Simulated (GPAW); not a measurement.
Two runs on LiF (Griceite).

It takes space group Fm-3m (No. 225, cubic). Conventional cell: a = 4.028 Å, b = 4.028 Å, c = 4.028 Å, α = 90.00°, β = 90.00°, γ = 90.00°. Li has 6 F at 2.01 Å nearest. Nearest to F lie 6 Li at 2.01 Å. Farther neighbours and most contacts between anions are not listed.

```xyz
2
Lattice="0.0000 2.0140 2.0140 2.0140 0.0000 2.0140 2.0140 2.0140 0.0000" Properties=species:S:1:pos:R:3 pbc="T T T"
Li    0.0000    0.0000    0.0000
F     2.0140    2.0140    2.0140
```

The cell and positions come from the Crystallography Open Database and are kept as given unless a step says otherwise.

The first (GPAW, G0W0 on PBE, PAW, 6×6×6 mesh, 51 bands, screening to 125 eV, Godby-Needs plasmon pole) moved the gap on the mesh from 9.07 eV to 13.21 eV.

**Question.** What gap does the second give (GPAW, G0W0 on PBE, PAW, 6×6×6 mesh, 51 bands, screening to 125 eV, full frequency, Hilbert transform)?

13.26 eV, that is +0.05 eV from the first. These two treatments agree here; that need not hold for other pole counts or grids.

These stock PAW sets were not made for GW.

In the G0W0 run levels were corrected at 1 k point alone, so a gap called «on the mesh» is the least over those, and an edge elsewhere would be missed.

Measured cost of this study's runs, whether or not they are used above (GPAW, PBE, LiF, 2 atoms, k-mesh 6×6×6, cutoff 600 eV), all on 4 MPI ranks of Arm Neoverse V1, shared host:

| run | bands | screening cutoff | frequencies | wall time |
| --- | --- | --- | --- | --- |
| states at fixed density | 61 | – | – | 4.7 s |
| G0W0 | 51 | 125 eV | plasmon pole | 20 s |
| G0W0 | 51 | 125 eV | full frequency | 33 s |

Each time is that of one step. Some steps read the files of earlier runs, which need not all be listed here.

[Paths, hosts, dates, memory and timing lines, banners, echoed tables and standing remarks are left out of the program output.]

[Logs are printed without paths, hosts, clocks, repeated set-up lines and the standing remarks that a program may print on its own settings, such as how far it seeks lower states.]

[Runs of the session that timed out or met a known fault of the program may be left out.]

[Hosts, paths, dates, database ids (printed as entryN), source tags and the programs' standing remarks are cut or masked in the printed files.]
